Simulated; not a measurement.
# Gd in Fm-3m, not its usual structure: which magnetic order is lowest

A self-consistent run ends on one state, which hangs on the start. Several orders of Gd in Fm-3m, not its usual structure are therefore started and their energies compared.

Method: PBEsol with U = 6 eV on Gd f; plane-wave spin-polarised DFT, collinear, default PAW files, self-consistent single point.

This is not the structure that Gd takes at ambient pressure and room temperature (hexagonal, No. 194); it is a model or a phase of other conditions.

## Step 1: Set-up

The structure is cubic, space group Fm-3m (No. 225). The conventional cell has a = 5.172 Å, b = 5.172 Å, c = 5.172 Å, α = 90.00°, β = 90.00°, γ = 90.00°. Nearest to Gd lie 12 Gd at 3.66 Å.

## Step 2: Run 1 (ferro +)

The density is converged from the given moments; the state reached depends on that start.

All moments start parallel, the simplest order.

input.yaml reads:

```yaml
crystal:
  lattice:
    - [0.0, 2.5858190855, 2.5858190855]
    - [2.5858190855, 0.0, 2.5858190855]
    - [2.5858190855, 2.5858190855, 0.0]
  atoms:
    - { symbol: Gd, position: [0.0, 0.0, 0.0], spin: 7.0 }
magnetization:
  spin_polarized: true
kpoints:
  mp_grid: { grid: [16, 16, 16] }
hamiltonian:
  xc: pbesol
  hubbard: { sites: [{ species: Gd, l: f, u_eff: 6.0 }] }
scf:
  occupations: { method: fermi_dirac, width: 0.1 }
  lower_state_search: "off"
checkpoint:
  write: ground.run
  compress: false
  write_wavefunctions: false
  write_every: 100000
```

The run is started by

```bash
dft run input.yaml --threads 2 --pin off --max-ram 5120MiB --backend cpu --events-out ev --progress --plain --runs-dir out
```

Numbers of over 12 decimals in the logs are rounded to 6 here.

Log:

```text
Gd: projections on atomic orbitals take those of the free atom [Kr 4d10] 4f7 5s2 5p6 5d1 6s2, of charge +0.00 (hamiltonian.pseudopotentials.projection_atoms); the dataset's partial waves leave at most 2.5e-4 of an orbital's norm unspanned inside its sphere
Engine: dft, aarch64-unknown-linux-gnu
Pseudopotentials: kind: paw
Pseudopotential: Gd, paw, valence charge 18, recommended cutoff 420 eV (normal), Gd.paw
Functional definition: PBEsol
  exchange = pbesol_x
  correlation = pbesol_c
Crystal: 1 atoms, lattice volume = 34.580 Å³
Basis set: ecut = 420 eV, 645 PW (Γ)
Bands: 17, of which v1, the nominal top of the filled ones, is band 9 counted from 1 (8 counted from 0)
Symmetry: 48 space group operations
Space group: Fm-3m (ITA 225), of the structure as read, at distance tolerance 3.3e-5 Å
Magnetic group: BNS 225.116 (UNI 1618), of the structure as read, at distance tolerance 3.3e-5 Å
k-points: 145 of 4096
Non-local potential: Gd, projectors of the file, l = 0: 3, l = 1: 2, l = 2: 2, l = 3: 3
PAW form: soft (Blöchl's): semilocal exchange-correlation on the pseudo side does not see the compensation charge
PAW frozen core: Gd, regenerated for the run's functional, and the local potential with it (the file was generated under x = pbe(κ = 0.804, μ = 0.219515), c = pbe(β = 0.066725))
PAW one-centre angular grid: Gd, 590 points (default); XC on 64 Gauss nodes
Initial density: superposition of atomic densities (chi_scale 0.1, normalization cell)
Starting moments: Σ|m| = 7 μB on 1 of 1 site
Initial wavefunctions: pseudopotential atomic-orbital guess
Functional: x = pbesol(κ = 0.804, μ = 0.123457), c = pbesol(β = 0.046)
SCF iter   1: F=—  HF=-9225.395038 eV  |F-HF|=—  |Δ(HF+E_count)|=         —  Δρ=2.94e-1 (↑2.34e-1 ↓2.94e-1)  dr2=1.17e0  dr2_m=2.20e1  M=8.262 μB ∫|m|=8.262 μB  β_m=1.00  ethr=3.10e-3  ⟨swp⟩=5.2  Hψ=20524  notcnv=0
preconditioner: auto → Kerker (q_TF=auto, 2.447 Å⁻¹)  [metal: Δε(μ)=0.038 eV  Ē_g=14.030 eV  σ=0.100 eV  W_gap=0.10  n_scr=14 (ndim 8)  ℏωp=25.3 eV  f_vac=0.000  D(μ)=1.40/eV (n_scr^D=14)]
spin=Collinear: Kerker preconditioning applied to the charge; magnetization (m = ρ↑ − ρ↓) channel mixes plain (no charge-response kernel on spin).
SCF iter   2: F=—  HF=-9221.469758 eV  |F-HF|=—  |Δ(HF+E_count)|=    3.93e0  Δρ=3.86e-2 (↑9.01e-3 ↓3.86e-2)  dr2=4.93e-1  dr2_m=1.28e-1  M=8.093 μB ∫|m|=8.093 μB  β_m=0.30  ethr=3.10e-3  ⟨swp⟩=2.5  Hψ=12732  notcnv=0  defer=277
SCF iter   3: F=—  HF=-9224.945572 eV  |F-HF|=—  |Δ(HF+E_count)|=    3.48e0  Δρ=1.95e-2 (↑1.86e-2 ↓1.95e-2)  dr2=2.77e-2  dr2_m=1.10e-1  M=8.056 μB ∫|m|=8.056 μB  β_m=0.30  ethr=2.74e-3  ⟨swp⟩=2.5  Hψ=10514  notcnv=0  defer=277
SCF iter   4: F=—  HF=-9226.446219 eV  |F-HF|=—  |Δ(HF+E_count)|=    1.50e0  Δρ=1.29e-2 (↑1.29e-2 ↓1.19e-2)  dr2=6.83e-3  dr2_m=4.77e-2  M=8.010 μB ∫|m|=8.010 μB  β_m=0.30  ethr=1.54e-4  ⟨swp⟩=2.7  Hψ=11758  notcnv=0  defer=277
SCF iter   5: F=—  HF=-9227.177445 eV  |F-HF|=—  |Δ(HF+E_count)|=   7.31e-1  Δρ=1.20e-2 (↑1.20e-2 ↓6.85e-3)  dr2=4.38e-3  dr2_m=2.80e-2  M=7.974 μB ∫|m|=7.974 μB  β_m=0.30  ethr=3.80e-5  ⟨swp⟩=2.5  Hψ=9584  notcnv=0  defer=277
SCF iter   6: F=—  HF=-9227.498562 eV  |F-HF|=—  |Δ(HF+E_count)|=   3.21e-1  Δρ=8.42e-3 (↑8.42e-3 ↓5.56e-3)  dr2=2.11e-3  dr2_m=1.54e-2  M=7.947 μB ∫|m|=7.947 μB  β_m=0.30  ethr=2.43e-5  ⟨swp⟩=2.0  Hψ=10478  notcnv=0  defer=277
SCF iter   7: F=—  HF=-9227.662169 eV  |F-HF|=—  |Δ(HF+E_count)|=   1.64e-1  Δρ=4.74e-3 (↑4.74e-3 ↓4.35e-3)  dr2=6.61e-5  dr2_m=6.53e-3  M=7.922 μB ∫|m|=7.922 μB  β_m=0.30  ethr=1.17e-5  ⟨swp⟩=2.0  Hψ=8748  notcnv=0  defer=277
SCF iter   8: F=—  HF=-9227.745302 eV  |F-HF|=—  |Δ(HF+E_count)|=   8.31e-2  Δρ=3.21e-3 (↑2.80e-3 ↓3.21e-3)  dr2=1.05e-4  dr2_m=2.84e-3  M=7.902 μB ∫|m|=7.902 μB  β_m=0.30  ethr=3.67e-7  ⟨swp⟩=2.2  Hψ=9616  notcnv=0  defer=277
SCF iter   9: F=—  HF=-9227.787705 eV  |F-HF|=—  |Δ(HF+E_count)|=   4.24e-2  Δρ=2.30e-3 (↑2.24e-3 ↓2.30e-3)  dr2=2.94e-6  dr2_m=1.63e-3  M=7.885 μB ∫|m|=7.885 μB  β_m=0.30  ethr=3.67e-7  ⟨swp⟩=2.1  Hψ=8069  notcnv=0  defer=277
SCF iter  10: F=—  HF=-9227.808183 eV  |F-HF|=—  |Δ(HF+E_count)|=   2.05e-2  Δρ=1.71e-3 (↑1.71e-3 ↓1.64e-3)  dr2=3.20e-6  dr2_m=8.85e-4  M=7.871 μB ∫|m|=7.871 μB  β_m=0.30  ethr=1.63e-8  ⟨swp⟩=3.1  Hψ=10227  notcnv=0  defer=277
[...]
SCF iter  12: F=—  HF=-9227.823895 eV  |F-HF|=—  |Δ(HF+E_count)|=   5.31e-3  Δρ=1.01e-3 (↑9.49e-4 ↓1.01e-3)  dr2=9.32e-6  dr2_m=3.01e-4  M=7.849 μB ∫|m|=7.849 μB  β_m=0.30  ethr=2.52e-9  ⟨swp⟩=3.1  Hψ=11009  notcnv=0  defer=277
SCF iter  13: F=—  HF=-9227.826715 eV  |F-HF|=—  |Δ(HF+E_count)|=   2.82e-3  Δρ=8.48e-4 (↑8.48e-4 ↓7.99e-4)  dr2=2.66e-6  dr2_m=2.14e-4  M=7.840 μB ∫|m|=7.840 μB  β_m=0.30  ethr=2.52e-9  ⟨swp⟩=3.4  Hψ=9924  notcnv=0  defer=277
SCF iter  14: F=—  HF=-9227.828144 eV  |F-HF|=—  |Δ(HF+E_count)|=   1.43e-3  Δρ=6.73e-4 (↑6.73e-4 ↓6.67e-4)  dr2=1.59e-7  dr2_m=1.42e-4  M=7.832 μB ∫|m|=7.832 μB  β_m=0.30  ethr=2.52e-9  ⟨swp⟩=3.1  Hψ=9373  notcnv=0  defer=277
SCF iter  15: F=—  HF=-9227.828926 eV  |F-HF|=—  |Δ(HF+E_count)|=   7.81e-4  Δρ=5.67e-4 (↑5.67e-4 ↓5.59e-4)  dr2=2.39e-7  dr2_m=1.00e-4  M=7.825 μB ∫|m|=7.825 μB  β_m=0.30  ethr=5.56e-10  ⟨swp⟩=4.0  Hψ=13333  notcnv=0
Mixer restart at iter 15: flushing history
spin-set hold released at iteration 15 (site moments' squared step at or under half its running peak, from the soft ceiling on): the magnetisation degrees of freedom join the quasi-Newton model from the next iteration; the mixer history was flushed
SCF iter  16: F=—  HF=-9227.829353 eV  |F-HF|=—  |Δ(HF+E_count)|=   4.27e-4  Δρ=4.80e-4 (↑4.80e-4 ↓4.76e-4)  dr2=2.54e-7  dr2_m=7.23e-5  M=7.820 μB ∫|m|=7.820 μB  β_m=0.64  ethr=8.83e-10  ⟨swp⟩=3.6  Hψ=9010  notcnv=0  defer=277
SCF iter  17: F=—  HF=-9227.829970 eV  |F-HF|=—  |Δ(HF+E_count)|=   6.17e-4  Δρ=2.30e-4 (↑2.23e-4 ↓2.30e-4)  dr2=5.75e-7  dr2_m=1.61e-5  M=7.799 μB ∫|m|=7.799 μB  β_m=0.82  ethr=8.83e-10  ⟨swp⟩=4.0  Hψ=10872  notcnv=0  defer=277
SCF iter  18: F=—  HF=-9227.830058 eV  |F-HF|=—  |Δ(HF+E_count)|=   8.81e-5  Δρ=1.14e-4 (↑1.06e-4 ↓1.14e-4)  dr2=9.00e-7  dr2_m=3.66e-6  M=7.789 μB ∫|m|=7.789 μB  β_m=0.91  ethr=8.83e-10  ⟨swp⟩=3.9  Hψ=10102  notcnv=0  defer=277
SCF iter  19: F=—  HF=-9227.830082 eV  |F-HF|=—  |Δ(HF+E_count)|=   2.42e-5  Δρ=5.49e-5 (↑5.49e-5 ↓3.83e-5)  dr2=7.40e-7  dr2_m=5.06e-7  M=7.782 μB ∫|m|=7.782 μB  β_m=0.77  ethr=8.83e-10  ⟨swp⟩=3.7  Hψ=9881  notcnv=0  defer=277
SCF iter  20: F=-9227.830084 eV  HF=-9227.830084 eV  |F-HF|=5.10e-8  |Δ(HF+E_count)|=   2.06e-6  Δρ=1.17e-5 (↑7.79e-6 ↓1.17e-5)  dr2=7.25e-8  dr2_m=2.07e-8  M=7.779 μB ∫|m|=7.779 μB  ethr=5.56e-10  ⟨swp⟩=1.5  Hψ=14555  notcnv=0
SCF 1 converged in 20 iterations: F = -9227.830084 eV  dr2 = 7.25e-8
  greatest PAW one-centre occupation: 0.999 electrons in one spin orbital (limit 2), on the Gd atom at site 0 (counted from 0), in its partial waves of l = 0
SCF converged after 20 iterations
Magnetization: 7.7793 μB (12.8897 up, 5.1103 down)
Absolute magnetization: 7.7793 μB (∫|ρ↑−ρ↓|, with the PAW one-centre terms)
Spin contamination: 0.0046 ħ² per cell (⟨S²⟩ above its minimum at these occupations)
Per-site moments (μB) at R_I (Å): [(7.489708, 1.508471)]
Free energy (F): -9227.830084 eV
Harris-Foulkes:  -9227.830084 eV  (|F-HF|=5.10e-8)
Internal energy: -9227.777678 eV  (E = F + TS)
E sigma→0 (E₀):  -9227.803881 eV
Entropy (-TS):   -0.052406 eV (-52.406 meV/atom)
Fermi energy:    11.595986 eV
--- Per-component energies (eV) ---
  E_band       = -71.906070
  E_kinetic    = 403.493224
  E_local      = -2164.588122  (includes V_loc(G=0)·N_el)
  E_nonlocal   = 288.774208
  E_hartree    = 888.539553
  E_xc         = -231.352783
  E_vxc        = -251.984805  (∫ρ·V_xc dr)
  E_hubbard    = 0.022298  (on-site DFT+U / exact-exchange correction)
  E_vhub       = -20.959195  (the Hubbard potential's part of the band-sum identity)
  E_paw        = -6345.258545  (= ΣΔE_a)
  E_vpaw       = -103.715100  (= ΣTr[D̂ρ^β])
  E_aug_tail   = 0.000000  (compensation charges beyond the density's cutoff)
  E_ewald      = -2068.068680
  E_core_change = 0.661171  (= ΣΔE_core)
  E_smearing   = -0.052406  (= −TS)
  E_closure    = 0.000000  (closes the sum)
  Σ components = -9227.830084   (vs F -9227.830084, Δ=0.00e0)
Occupation matrices written to <dir>
```

Elapsed: 11 s, on 2 threads of Arm Neoverse V2, shared host; peak memory 0.42 GiB; 16 s of CPU time.

The column dr2 measures how far the density is from self-consistency, as an energy; F and HF (Harris–Foulkes) agree once it is small.

Site moment by atom:

| atom | site moment (μB) |
| --- | --- |
| Gd1 | 7.49 |

The run ends ferromagnetic, with moments up to 7.49 μB.

## Step 3: Order 2, typed as antiferro q=(0,1/2,1/2) +−

Wavevectors q are in fractions of the reciprocal vectors of the first cell as typed.

Opposed moments come next; the k mesh has the same density, so that energies compare.

This order needs a doubled cell of 2 atoms.

input.yaml, the sections that differ from step 2:

```yaml
crystal:
  lattice:
    - [0.0, 2.5858190855, 2.5858190855]
    - [5.171638171, 0.0, 5.171638171]
    - [5.171638171, 2.5858190855, 2.5858190855]
  atoms:
    - { symbol: Gd, position: [0.0, 0.0, 0.0], spin: 7.0 }
    - { symbol: Gd, position: [0.0, 0.5, 0.0], spin: -7.0 }
kpoints:
  mp_grid: { grid: [16, 8, 16] }
output:
  write_density: true
  write_potential: true
  elf: true
  volumetric_format: npy
# magnetization, hamiltonian, scf, checkpoint: as in step 2
```

Log:

```text
[...]
Crystal: 2 atoms, lattice volume = 69.160 Å³
Basis set: ecut = 420 eV, 1337 PW (Γ)
Bands: 30, of which v1, the nominal top of the filled ones, is band 18 counted from 1 (17 counted from 0)
Symmetry: 16 space group operations
[...]
k-points: 205 of 2048
[...]
Starting moments: Σ|m| = 14 μB on 2 of 2 sites
Starting magnetic order: antiferromagnet; a translation exchanges its spin sublattices: spin-degenerate at every k-point
[...]
SCF iter   1: F=—  HF=-18450.829844 eV  |F-HF|=—  |Δ(HF+E_count)|=         —  Δρ=2.66e-1 (↑2.66e-1 ↓2.66e-1)  dr2=2.34e0  dr2_m=4.41e1  M=0.000 μB ∫|m|=15.289 μB  β_m=1.00  ethr=3.10e-3  ⟨swp⟩=4.6  Hψ=21615  notcnv=0  defer=20
[...]
SCF iter  14: F=—  HF=-18455.629095 eV  |F-HF|=—  |Δ(HF+E_count)|=   2.50e-3  Δρ=3.59e-4 (↑3.59e-4 ↓3.59e-4)  dr2=2.91e-8  dr2_m=8.17e-5  M=0.000 μB ∫|m|=14.886 μB  β_m=0.30  ethr=2.78e-10  ⟨swp⟩=4.5  Hψ=29353  notcnv=0
[...]
spin-set hold released at iteration 14 (site moments contracting): the magnetisation degrees of freedom join the quasi-Newton model from the next iteration; the mixer history was flushed
SCF iter  15: F=—  HF=-18455.630342 eV  |F-HF|=—  |Δ(HF+E_count)|=   1.25e-3  Δρ=2.66e-4 (↑2.66e-4 ↓2.66e-4)  dr2=1.59e-7  dr2_m=4.49e-5  M=0.000 μB ∫|m|=14.883 μB  β_m=0.65  ethr=8.09e-11  ⟨swp⟩=7.3  Hψ=28252  notcnv=0
[...]
SCF iter  20: F=-18455.631627 eV  HF=-18455.631627 eV  |F-HF|=5.17e-10  |Δ(HF+E_count)|=   1.13e-7  Δρ=1.09e-6 (↑1.09e-6 ↓1.09e-6)  dr2=1.75e-9  dr2_m=5.13e-10  M=0.000 μB ∫|m|=14.871 μB  ethr=8.09e-11  ⟨swp⟩=1.1  Hψ=17331  notcnv=0
SCF 1 converged in 20 iterations: F = -18455.631627 eV  dr2 = 1.75e-9
[...]
SCF converged after 20 iterations
an eigenvalue changed by more than its tolerance at an iteration that met the thresholds in force, so the SCF went on 1 time: the last check found none over its tolerance
Magnetization: 0.0000 μB (18.0000 up, 18.0000 down)
Absolute magnetization: 14.8712 μB (∫|ρ↑−ρ↓|, with the PAW one-centre terms)
[...]
Per-site moments (μB) at R_I (Å): [(7.322738, 1.508471), (-7.322738, 1.508471)]
Free energy (F): -18455.631627 eV
[...]
Internal energy: -18455.532745 eV  (E = F + TS)
E sigma→0 (E₀):  -18455.582186 eV
Entropy (-TS):   -0.098883 eV (-49.441 meV/atom)
Fermi energy:    11.547493 eV
[...]
--- Band table (eV; the first three rows and the last of 410) ---
  k-point 0 ↑: bands = [... 14 lower, 3.3247, 6.8990, 9.7266, 10.4991, 13.2251, 13.2251, 13.4100, 13.9827, ... 8 higher]
  k-point 1 ↑: bands = [... 14 lower, 3.3249, 7.0018, 9.7911, 10.5589, 13.1302, 13.2684, 13.4241, 13.8121, ... 8 higher]
  k-point 2 ↑: bands = [... 14 lower, 3.3257, 7.2986, 9.9688, 10.7289, 12.8360, 13.3485, 13.3746, 13.5319, ... 8 higher]
  k-point 204 ↓: bands = [... 14 lower, 3.3340, 10.5688, 11.0808, 11.7034, 11.7034, 12.0747, 12.0747, 13.4007, ... 8 higher]
Occupation matrices written to <dir>
```

It took 37 s on 2 threads; peak memory 0.92 GiB.

Site moment by atom:

| atom | site moment (μB) |
| --- | --- |
| Gd1 | 7.32 |
| Gd2 | -7.32 |

The run ends antiferromagnetic, with moments up to 7.32 μB, 14.3 meV an atom above the first run in free energy.

## Step 4: Start 3: antiferro q=(0,0,1/2) +−

A self-consistent run from these starting moments shows which magnetic state they lead to.

This order needs a doubled cell of 2 atoms.

This run holds the same structure in another cell (b 7.314 → 3.657 Å, c 6.334 → 7.314 Å, α 30.0 → 60.0°, β 54.7 → 60.0°).

input.yaml, the sections that differ from step 3:

```yaml
crystal:
  lattice:
    - [0.0, 2.5858190855, 2.5858190855]
    - [2.5858190855, 0.0, 2.5858190855]
    - [5.171638171, 5.171638171, 0.0]
  atoms:
    - { symbol: Gd, position: [0.0, 0.0, 0.0], spin: 7.0 }
    - { symbol: Gd, position: [0.0, 0.0, 0.5], spin: -7.0 }
kpoints:
  mp_grid: { grid: [16, 16, 8] }
# magnetization, hamiltonian, scf, checkpoint: as in step 3
# output: removed
```

Log:

```text
[...]
Crystal: 2 atoms, lattice volume = 69.160 Å³
Basis set: ecut = 420 eV, 1297 PW (Γ)
Bands: 30, of which v1, the nominal top of the filled ones, is band 18 counted from 1 (17 counted from 0)
Symmetry: 12 space group operations
[...]
k-points: 213 of 2048
[...]
Starting moments: Σ|m| = 14 μB on 2 of 2 sites
[...]
Absolute magnetization: 15.0631 μB (∫|ρ↑−ρ↓|, with the PAW one-centre terms)
[...]
Per-site moments (μB) at R_I (Å): [(7.377241, 1.508471), (-7.377241, 1.508471)]
Free energy (F): -18455.645753 eV
[...]
Internal energy: -18455.542039 eV  (E = F + TS)
E sigma→0 (E₀):  -18455.593896 eV
Entropy (-TS):   -0.103715 eV (-51.857 meV/atom)
Fermi energy:    11.561864 eV
[...]
Occupation matrices written to <dir>
[key lines of the parts left out:]
SCF converged after 20 iterations
Magnetization: 0.0000 μB (18.0000 up, 18.0000 down)
```

The job ended after 25 s (2 threads; peak memory 0.91 GiB; 48 s of CPU time).

Site moment by atom:

| atom | site moment (μB) |
| --- | --- |
| Gd1 | 7.38 |
| Gd2 | -7.38 |

The run ends antiferromagnetic, with moments up to 7.38 μB, 7.21 meV an atom above the first run in free energy.

## Step 5: The states side by side

Lowest of the starts tried; no proof of the ground state. Ranking, by row:

| typed order | final state | order kept | energy over the lowest (meV an atom) | energy (meV a magnetic atom) | largest moment (μB) | net moment (μB a cell) | atoms |
| --- | --- | --- | --- | --- | --- | --- | --- |
| ferro + | ferromagnetic | yes | 0 | 0 | 7.49 | 7.779 | 1 |
| antiferro q=(0,0,1/2) +- | antiferromagnetic | yes | 7.207 | 7.207 | 7.377 | 0 | 2 |
| antiferro q=(0,1/2,1/2) +- | antiferromagnetic | yes | 14.27 | 14.27 | 7.323 | 0 | 2 |

## Step 6: Check by the couplings

Couplings from a run on the lowest state (constrained moments), the nearest shells, then any above a tenth of the largest J:

| pair | distance (Å) | mean J (meV) | range within the shell (meV) |
| --- | --- | --- | --- |
| Gd–Gd | 3.66 | 2.09 | 0 |
| Gd–Gd | 5.17 | -0.430 | 0 |
| Gd–Gd | 6.33 | -0.794 | 0 |
| Gd–Gd | 7.31 | -0.541 | 0 |
| Gd–Gd | 8.18 | 0.0728 | 0 |
| Gd–Gd | 8.96 | -0.140 | 0 |
| Gd–Gd | 9.68 | 0.130 | 0 |
| Gd–Gd | 10.34 | -0.0452 | 0 |

With E = −Σ J e·e over ordered pairs, summed pair by pair out to 10.97 Å, the orders cost (meV a magnetic atom):

| typed order | self-consistent | from the couplings |
| --- | --- | --- |
| ferro + | 0.0 | 0.0 |
| antiferro q=(0,0,1/2) +- | 7.2 | 10.3 |
| antiferro q=(0,1/2,1/2) +- | 14.3 | 23.6 |

## Step 7: Results

- lowest state found: ferromagnetic (typed ferro +)
- largest site moment in that state: 7.49 μB
- net moment a cell in that state: 7.78 μB
- next state: antiferromagnetic, 7.21 meV a magnetic atom higher

**Reading.** Of the runs that finished, the ferromagnetic state from the start «ferro +» lies lowest, with moments up to 7.49 μB, 7.2 meV a magnetic atom below the next, an antiferromagnetic state. The moments on Gd change by no more than 3 % between the orders, so they keep their size. A coupling run on the lowest state with moments reads a negative rotation (-11 meV a cell at q = (0.00, 0.25, 0.25) of its cell, a point of a coarse mesh), so another order, collinear or not, may lie lower; for orders in the ranking the self-consistent energies outweigh this reading. The couplings rank the orders as the self-consistent runs do; the largest miss is 9.37 meV, on an order at 14.3 meV.

What this leaves open: Only free energies at a smearing of 0.1 eV are compared; with states at the Fermi level the differences shift at zero width. Only 3 distinct end states were reached, which is no proof of the ground state: further patterns and wavevectors are not in the ranking. The cell is a computed entry of a database, at its computed volume; whether it is the phase that this substance takes at low temperature was not checked, so the results belong to this structure alone. The program's own search for lower states was off in the run that this rests on. The 4f shell is half filled, so it carries no orbital moment to first order.

[Logs and program files are shortened in this print: banners, set-up blocks, solver, clock and traceback lines can be left out without a mark of their own.]

[Logs are printed without paths, hosts, clocks, repeated set-up lines and the standing remarks that a program may print on its own settings, such as how far it seeks lower states.]

[Hosts, paths, dates, database ids (printed as entryN), source tags and the programs' standing remarks are cut or masked in the printed files.]

[Where a cell is said to come from a database of computed structures, the database is the Materials Project.]
